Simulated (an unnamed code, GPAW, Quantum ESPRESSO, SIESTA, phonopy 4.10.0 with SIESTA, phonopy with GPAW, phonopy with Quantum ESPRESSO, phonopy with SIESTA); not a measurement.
# WS2 (P-6m2): modes at Γ in several programs, part 2 of 2

Aim: the zone-centre modes of WS2 (P-6m2) from the forces on displaced atoms, in more than one program.

unnamed code; DFT LDA, scalar-relativistic, plane waves, PAW (first level; the others are named where they enter).

So far, highest optical zone-centre mode (no LO-TO term) (cm⁻¹): step 5 (linear response in the unnamed code, LDA) 443; step 8 (from forces to phonons, Quantum ESPRESSO LDA) 443; step 12 (from forces to phonons, GPAW LDA) 442.

## Step 14: Atoms to rest in the given cell, SIESTA LDA TZP

The cell is kept, and the atoms are brought to rest at this level, so that the force constants belong to its own geometry. Strictly confined atomic orbitals (TZP) keep the basis small; forces then carry an error of the basis and a ripple from the real-space grid.

This step: DFT LDA, numerical atomic orbitals (TZP), PseudoDojo norm-conserving pseudopotentials converted to PSML (SIESTA 5.4.2).

Input file relax.py:

```python
import os
import numpy as np
from ase.io import read, write
from ase.units import Rydberg
from ase.calculators.siesta import Siesta
from ase.calculators.siesta.parameters import Species
from ase.constraints import FixSymmetry
from ase.optimize import BFGS

def calculator(label):
    return Siesta(label='siesta', directory=label, command='mpirun -n 2 siesta < PREFIX.fdf > PREFIX.out', xc='PW92', basis_set='TZP',
                  energy_shift=0.01 * Rydberg, mesh_cutoff=300 * Rydberg, spin='non-polarized', pseudo_path=os.path.abspath('pseudo'), symlink_pseudos=True,
                  species=[Species(symbol=e, basis_set='TZP', pseudopotential=e + '.psml') for e in ['W', 'S']],
                  fdf_arguments={'kgrid.MonkhorstPack': ['9 0 0 0.0', '0 9 0 0.0', '0 0 2 0.0'], 'SCF.DM.Tolerance': 1e-6, 'MaxSCFIterations': 200, 'SCF.MustConverge': True,
                                 'ElectronicTemperature': '0.01 eV', 'SCF.Mixer.Weight': 0.2, 'SCF.Mixer.History': 8, 'Diag.ParallelOverK': True})

atoms = read('POSCAR')
atoms.set_constraint(FixSymmetry(atoms, symprec=1e-3))
atoms.calc = calculator('relax')
opt = BFGS(atoms, trajectory='relax.traj')
if not opt.run(fmax=0.002, steps=80):
    raise RuntimeError('relaxation not converged')
print('cell', atoms.cell.cellpar().round(4), 'volume per atom', round(atoms.get_volume() / len(atoms), 4))
```

Input file POSCAR:

```
W  S 
 1.0000000000000000
     3.1252723196916357    0.0000000000000000    0.0000000000000000
    -1.5626361598458178    2.7065652225972783    0.0000000000000000
     0.0000000000000000    0.0000000000000000   16.9528581661015600
 W   S  
   1   2
Direct
  0.3333333333333333  0.6666666666666666  0.0000000000000000
  0.6666666666666666  0.3333333333333333  0.9079460438452869
  0.6666666666666666  0.3333333333333333  0.0920539561547132
```

On the command line:

```console
$ python relax.py
```

Step by step:

| step | energy less that of the first step (eV) | largest force (eV/Å) |
| --- | --- | --- |
| 1 | 0.0000 | 0.1602 |
| 2 | -0.0006 | 0.1116 |
| 3 | -0.0012 | 0.0030 |
| 4 | -0.0012 | 0.0004 |

The relaxed structure:

```xyz
3
Lattice="3.1253 0.0000 0.0000 -1.5626 2.7066 0.0000 0.0000 0.0000 16.9529" Properties=species:S:1:pos:R:3
W     0.0000    1.8044    0.0000
S     1.5626    0.9022   15.3846
S     1.5626    0.9022    1.5683
```

The free energy falls by 0.4 meV an atom, and the optimiser's largest gradient ends at 4.3e-4 eV/Å.

## Step 15: Forces on displaced atoms, SIESTA LDA TZP

Input file forces.py:

```python
import os
import numpy as np
from ase.io import read, write
from ase.units import Rydberg
from ase.calculators.siesta import Siesta
from ase.calculators.siesta.parameters import Species
from glob import glob

def calculator(label):
    return Siesta(label='siesta', directory=label, command='mpirun -n 2 siesta < PREFIX.fdf > PREFIX.out', xc='PW92', basis_set='TZP',
                  energy_shift=0.01 * Rydberg, mesh_cutoff=300 * Rydberg, spin='non-polarized', pseudo_path=os.path.abspath('pseudo'), symlink_pseudos=True,
                  species=[Species(symbol=e, basis_set='TZP', pseudopotential=e + '.psml') for e in ['W', 'S']],
                  fdf_arguments={'kgrid.MonkhorstPack': ['9 0 0 0.0', '0 9 0 0.0', '0 0 2 0.0'], 'SCF.DM.Tolerance': 1e-6, 'MaxSCFIterations': 200, 'SCF.MustConverge': True,
                                 'ElectronicTemperature': '0.01 eV', 'SCF.Mixer.Weight': 0.2, 'SCF.Mixer.History': 8, 'Diag.ParallelOverK': True})

forces = []
for name in sorted(glob('POSCAR-*')):
    atoms = read(name, format='vasp')
    atoms.calc = calculator(name.replace('POSCAR', 'disp'))
    forces.append(atoms.get_forces())
    print(name, 'energy', round(atoms.get_potential_energy(), 6), 'eV  largest force', round(float(abs(forces[-1]).max()), 5), 'eV/A', flush=True)
np.save('forces.npy', np.array(forces))
```

Input file POSCAR:

```
W  S 
 1.0000000000000000
     3.1252722967992734    0.0000000000000000    0.0000000000000000
    -1.5626361733996368    2.7065651883381543    0.0000000000000000
     0.0000000000000000    0.0000000000000000   16.9528582000000014
 W   S  
   1   2
Direct
  0.3333333333333333  0.6666666666666666  0.0000000000000000
  0.6666666666666666  0.3333333333333333  0.9074927000000000
  0.6666666666666666  0.3333333333333333  0.0925073000000000
```

Input file displace.py:

```python
import phonopy
from phonopy.interface.calculator import read_crystal_structure, write_supercells_with_displacements

cell, info = read_crystal_structure('POSCAR', interface_mode='vasp')
ph = phonopy.Phonopy(cell, supercell_matrix=[1, 1, 1], primitive_matrix='P')
ph.generate_displacements(distance=0.03)
write_supercells_with_displacements('vasp', ph.supercell, ph.supercells_with_displacements)
ph.save('phonopy_disp.yaml')
print(len(ph.supercells_with_displacements), 'displaced supercells of', len(ph.supercell), 'atoms')
```

On the command line:

```console
$ python displace.py
$ python forces.py
```

The largest force components lie between 0.56 and 1.0 eV/Å.

## Step 16: From forces to phonons, SIESTA LDA TZP

Input file phonons.py:

```python
import numpy as np
import phonopy

ph = phonopy.load('phonopy_disp.yaml', produce_fc=False, is_nac=False)
f = np.load('forces.npy')
ph.forces = f - f.mean(axis=1, keepdims=True)
ph.produce_force_constants()
ph.symmetrize_force_constants()
ph.run_qpoints([[0, 0, 0]])
print('THz', np.round(ph.qpoints.frequencies[0], 3))
ph.set_irreps([0, 0, 0], degeneracy_tolerance=0.05)
ph.show_irreps()
```

On the command line:

```console
$ python phonons.py
```

Worked out from the results:

```yaml
highest_optical_zone_centre_mode_no_lo_to_term: 441.4 cm⁻¹
lowest_optical_zone_centre_mode: 300.6 cm⁻¹
```

No LO-TO term; unit eigenvectors of the mass-weighted matrix. Modes at Γ, with each element's share of the kinetic energy:

| mode | frequency (cm⁻¹) | W % | S % |
| --- | --- | --- | --- |
| 1 | 0.0 | 74 | 26 |
| 2 | 0.0 | 74 | 26 |
| 3 | 0.0 | 74 | 26 |
| 4 | 300.6 | 0 | 100 |
| 5 | 300.6 | 0 | 100 |
| 6 | 359.0 | 26 | 74 |
| 7 | 359.0 | 26 | 74 |
| 8 | 422.6 | 0 | 100 |
| 9 | 441.4 | 26 | 74 |

The highest optical mode goes from 442.7 cm⁻¹ in the first level to 441.4 cm⁻¹ in the same cell.

## Step 17: Side by side: unnamed-code LDA and SIESTA LDA TZP

Numbers from this step:

```
root-mean-square difference : 1.45 cm⁻¹
largest difference          : 1.75 cm⁻¹
```

Mode numbers are those of the first run; the acoustic modes at Γ are left out. Frequencies side by side, by row:

| q (reciprocal lattice) | mode | unnamed-code LDA (cm⁻¹) | SIESTA LDA TZP (cm⁻¹) |
| --- | --- | --- | --- |
| 0 0 0 | 4 | 299.4 | 300.6 |
| 0 0 0 | 5 | 299.4 | 300.6 |
| 0 0 0 | 6 | 360.8 | 359 |
| 0 0 0 | 7 | 360.8 | 359 |
| 0 0 0 | 8 | 421.2 | 422.6 |
| 0 0 0 | 9 | 442.7 | 441.4 |

The largest difference on the solved modes is 1.75 cm⁻¹, 0.40 % of the first level's highest frequency.

## Step 18: All levels side by side

Results are set side by side.

Optical modes at the zone centre, no LO-TO term. Levels:

| level | volume (Å³/atom) | highest (cm⁻¹) | median (cm⁻¹) | lowest optical (cm⁻¹) | imaginary modes | CPU time (s) |
| --- | --- | --- | --- | --- | --- | --- |
| unnamed-code LDA | 47.8 | 442.7 | 360.8 | 299.4 | 0 | 113.5 |
| Quantum ESPRESSO LDA GBRV ultrasoft 40 | 47.8 | 443.1 | 361.2 | 299.8 | 0 | – |
| GPAW LDA 400 | 47.8 | 441.8 | 360.3 | 298.6 | 0 | – |
| SIESTA LDA TZP | 47.8 | 441.4 | 359 | 300.6 | 0 | – |

The highest mode spans 441.4 to 443.1 cm⁻¹ over the rows.

## Step 19: Results

| Property | Result |
| --- | --- |
| space group after relaxation | P-6m2 |
| volume per atom | 47.8 Å³ |
| gap on the k-mesh | 1.99 eV |
| highest and lowest optical mode, unnamed-code LDA | 443 and 299 cm⁻¹ |
| highest and lowest optical mode, Quantum ESPRESSO LDA GBRV ultrasoft 40 | 443 and 300 cm⁻¹ |
| highest and lowest optical mode, GPAW LDA 400 | 442 and 299 cm⁻¹ |
| highest and lowest optical mode, SIESTA LDA TZP | 441 and 301 cm⁻¹ |
| highest optical zone-centre mode (no LO-TO term) (first level) | 442.7 cm⁻¹ |

What this shows: With unnamed-code LDA the optical modes of WS2 at the zone centre run from 299 to 443 cm⁻¹, so it is stable at Γ. Without the LO-TO term the highest polar mode is the transverse one. In the first level's cell, Quantum ESPRESSO LDA GBRV ultrasoft 40 misses unnamed-code LDA by 0.088 %, and SIESTA LDA TZP, the farthest, misses it by 0.33 % of its highest frequency (root mean square). Of the further levels Quantum ESPRESSO LDA GBRV ultrasoft 40 and GPAW LDA 400 stand closest, 0.23 % apart by the same measure. The unnamed code's log warns that its response is not converged in the k mesh. Where modes are paired by rank, a crossing of modes can hide larger changes than these shares show. No row of the table has an imaginary mode at the zone centre; other wavevectors were not solved. No LO-TO term was added to the displaced-cell results, so polar modes near Γ lack their splitting. These are harmonic frequencies at zero temperature: anharmonic shifts and linewidths and thermal expansion are left out. Spin-orbit coupling is left out, which can matter for the heavy elements here. The unnamed code's log warns that force constants on this k mesh are to be taken as unconverged. The structure comes from a database and need not be the phase that is stable at ambient conditions.

[Host names and launcher messages were left out of these logs when they were recorded.]

[Logs are printed without paths, hosts, clocks, repeated set-up lines and the standing remarks that a program may print on its own settings, such as how far it seeks lower states.]

[Hosts, paths, dates, database ids (printed as entryN), source tags and the programs' standing remarks are cut or masked in the printed files.]

[This study's Quantum ESPRESSO runs used version 7.5.]
